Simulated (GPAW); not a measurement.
**Mg2Si (Fm-3m): G0W0 on several meshes in GPAW**

Aim: the GW shift of Mg2Si (Fm-3m) against the k mesh.

Program: GPAW 26.7.0. Level of theory: PBE and many-body steps on it, plane waves. Results are calculated unless marked as measured.

This is a report of a sequence of runs, with most program output left out.

## Step 1: The starting structure

The structure is cubic, space group Fm-3m (No. 225). Conventional cell: a = 6.350 Å, b = 6.350 Å, c = 6.350 Å, α = 90.00°, β = 90.00°, γ = 90.00°. Nearest to Mg lie 4 Si at 2.75 Å. Si has 8 Mg at 2.75 Å nearest. Farther neighbours are not listed.

Structure file:

```cif
data_structure
_symmetry_space_group_name_H-M 'Fm-3m'
_symmetry_Int_Tables_number 225
_cell_length_a 6.3500
_cell_length_b 6.3500
_cell_length_c 6.3500
_cell_angle_alpha 90.000
_cell_angle_beta 90.000
_cell_angle_gamma 90.000
_cell_volume 256.05
loop_
_atom_site_label
_atom_site_type_symbol
_atom_site_symmetry_multiplicity
_atom_site_Wyckoff_symbol
_atom_site_fract_x
_atom_site_fract_y
_atom_site_fract_z
_atom_site_occupancy
Mg1 Mg 8 c 0.25000 0.75000 0.75000 1
Si1 Si 4 a 0.00000 0.00000 0.00000 1
```

The cell and positions come from the Crystallography Open Database and are kept as given unless a step says otherwise.

## Step 2: Empty states on the mesh, 4×4×4 mesh, 765 bands

This step: GPAW 26.7.0; DFT, PBE, plane waves, PAW.

The sums over transitions need many empty states on a uniform mesh; this step solves for them.

Input file run.py:

```python
import json
import numpy as np
from gpaw.mpi import world
from gpaw import GPAW

calc = GPAW('gs.gpw').fixed_density(kpts={'size': (4, 4, 4), 'gamma': True},
    parallel={'domain': 1, 'band': 1},
    txt='nscf.txt')
calc.diagonalize_full_hamiltonian(nbands=765)
calc.write('full.gpw', mode='all')
res = {}
kpts = calc.get_ibz_k_points()
res['kpts'] = kpts
res['eigenvalues'] = [calc.get_eigenvalues(kpt=k) for k in range(len(kpts))]
res['n_electrons'] = calc.get_number_of_electrons()

if world.rank == 0:
    with open('result.json', 'w') as f:
        json.dump(res, f, default=lambda x: x.tolist())
```

The run is started by

```
mpirun -n 8 gpaw python run.py
```

The job ended after 9.2 s (8 MPI ranks of Intel Xeon Platinum 8259CL at 2.50GHz (Skylake/Cascade Lake), shared host; peak memory 2.4 GiB; 72 s of CPU time).

This step gave:

```
gap                                                           : 0.2040 eV
k of the valence top                                          : 0, 0, 0
k of the conduction bottom                                    : 0.5, 0.5, 0
least direct gap                                              : 1.883 eV
k points computed                                             : 8
lowest point of the top converged band, above the valence top : 289.1698 eV
```

On this mesh the gap is 0.204 eV.

## Step 3: 4×4×4

G0W0 replaces the xc potential by the self-energy, built once from these orbitals. Only a window of levels is corrected, while the sums run over the empty bands that the input names.

This step: G0W0 on PBE, plane waves, PAW.

Input file run.py:

```python
import json
import numpy as np
from gpaw.mpi import world
from gpaw.response.g0w0 import G0W0

gw = G0W0('full.gpw',
    filename='gw',
    kpts=[0, 5],
    bands=(10, 14),
    ecut=90,
    nbands=124,
    integrate_gamma='WS',
    ppa=True)
gw.calculate()
res = {mode: {k: v for k, v in r.items() if k != 'sigma_eskwn'}
       for mode, r in gw.all_results.items()}

if world.rank == 0:
    with open('result.json', 'w') as f:
        json.dump(res, f, default=lambda x: x.tolist())
```

The run is started by

```
mpirun -n 8 gpaw python run.py
```

It took 33 s on 8 MPI ranks; peak memory 2.5 GiB.

Numbers from this step:

```
G0W0 gap on the points computed              : 0.5350 eV
least direct G0W0 gap on the computed points : 2.397 eV
Z at the valence top                         : 0.7570
Z at the conduction bottom                   : 0.7788
starting gap on the mesh                     : 0.2040 eV
k of the valence top                         : 0, 0, 0
k of the conduction bottom                   : 0.5, 0.5, 0
```

The gap on the mesh goes from 0.20 eV to 0.54 eV, a correction of +0.33 eV.

## Step 4: Empty states on the mesh, 6×6×6 mesh, 134 bands

This step: DFT, PBE, plane waves, PAW.

Input file run.py:

```python
import json
import numpy as np
from gpaw.mpi import world
from gpaw import GPAW

calc = GPAW('gs.gpw').fixed_density(kpts={'size': (6, 6, 6), 'gamma': True},
    parallel={'domain': 1, 'band': 1},
    txt='nscf.txt')
calc.diagonalize_full_hamiltonian(nbands=134)
calc.write('full.gpw', mode='all')
res = {}
kpts = calc.get_ibz_k_points()
res['kpts'] = kpts
res['eigenvalues'] = [calc.get_eigenvalues(kpt=k) for k in range(len(kpts))]
res['n_electrons'] = calc.get_number_of_electrons()

if world.rank == 0:
    with open('result.json', 'w') as f:
        json.dump(res, f, default=lambda x: x.tolist())
```

The run is started by

```
mpirun -n 8 gpaw python run.py
```

Run time: 12 s. Hardware: 8 MPI ranks; peak memory 2.5 GiB; 93 s of CPU time.

Numbers from this step:

- gap: 0.2040 eV
- k of the valence top: 0, 0, 0
- k of the conduction bottom: 0.5, 0.5, 0
- least direct gap: 1.883 eV
- k points computed: 16
- lowest point of the top converged band, above the valence top: 78.5296 eV

On this mesh the gap is 0.204 eV.

## Step 5: 6×6×6

This step: G0W0 on PBE, plane waves, PAW.

Input file run.py:

```python
import json
import numpy as np
from gpaw.mpi import world
from gpaw.response.g0w0 import G0W0

gw = G0W0('full.gpw',
    filename='gw',
    kpts=[0, 12],
    bands=(10, 14),
    ecut=90,
    nbands=124,
    integrate_gamma='WS',
    ppa=True)
gw.calculate()
res = {mode: {k: v for k, v in r.items() if k != 'sigma_eskwn'}
       for mode, r in gw.all_results.items()}

if world.rank == 0:
    with open('result.json', 'w') as f:
        json.dump(res, f, default=lambda x: x.tolist())
```

The run is started by

```
mpirun -n 8 gpaw python run.py
```

Run time: 2.1 min. Hardware: 8 MPI ranks; peak memory 2.6 GiB.

This step gave:

```yaml
g0w0_gap_on_the_points_computed: 0.4708 eV
least_direct_g0w0_gap_on_the_computed_points: 2.334 eV
z_at_the_valence_top: 0.7538
z_at_the_conduction_bottom: 0.7753
starting_gap_on_the_mesh: 0.2040 eV
k_of_the_valence_top: 0, 0, 0
k_of_the_conduction_bottom: 0.5, 0.5, 0
```

Against G0W0 in GPAW (4×4×4 mesh, 124 bands, screening to 90 eV, Godby-Needs plasmon pole), the gap moves by −0.064 eV.

## Step 6: The runs together

Times are wall times on 8 MPI ranks of Intel Xeon Platinum 8259CL at 2.50GHz (Skylake/Cascade Lake), shared host, good to a factor of about two.

```
  run   mesh  bands  screening cutoff (eV)  DFT gap (eV)  gap on the mesh (eV)  direct (eV)     time
4×4×4  4×4×4    124                     90         0.204                 0.535        2.397     33 s
6×6×6  6×6×6    124                     90         0.204                 0.471        2.334  2.1 min
```

## Step 7: Summary of results

| Item | Value |
| --- | --- |
| 4×4×4 | 0.535 eV |
| 6×6×6 | 0.471 eV |
| known limits | not at the basis limit; coarse k mesh |

In words: 6×6×6: −0.064 eV against 4×4×4. Bands and cutoff are finite, so the gap is not at the basis limit. The miss can reach some tenths of an eV and take either sign; the mesh is an error of its own. These stock PAW sets were not made for GW. In the G0W0 runs levels were corrected at 2 k points alone, so a gap called «on the mesh» is the least over those, and an edge elsewhere would be missed. The 4×4×4 mesh is coarse for this cell, which bears on the long-range parts of exchange and screening.

[Paths, hosts, dates, memory and timing lines, banners, echoed tables and standing remarks are left out of the program output.]

[Logs are printed without paths, hosts, clocks, repeated set-up lines and the standing remarks that a program may print on its own settings, such as how far it seeks lower states.]

[Runs of the session that timed out or met a known fault of the program may be left out.]

[Hosts, paths, dates, database ids (printed as entryN), source tags and the programs' standing remarks are cut or masked in the printed files.]
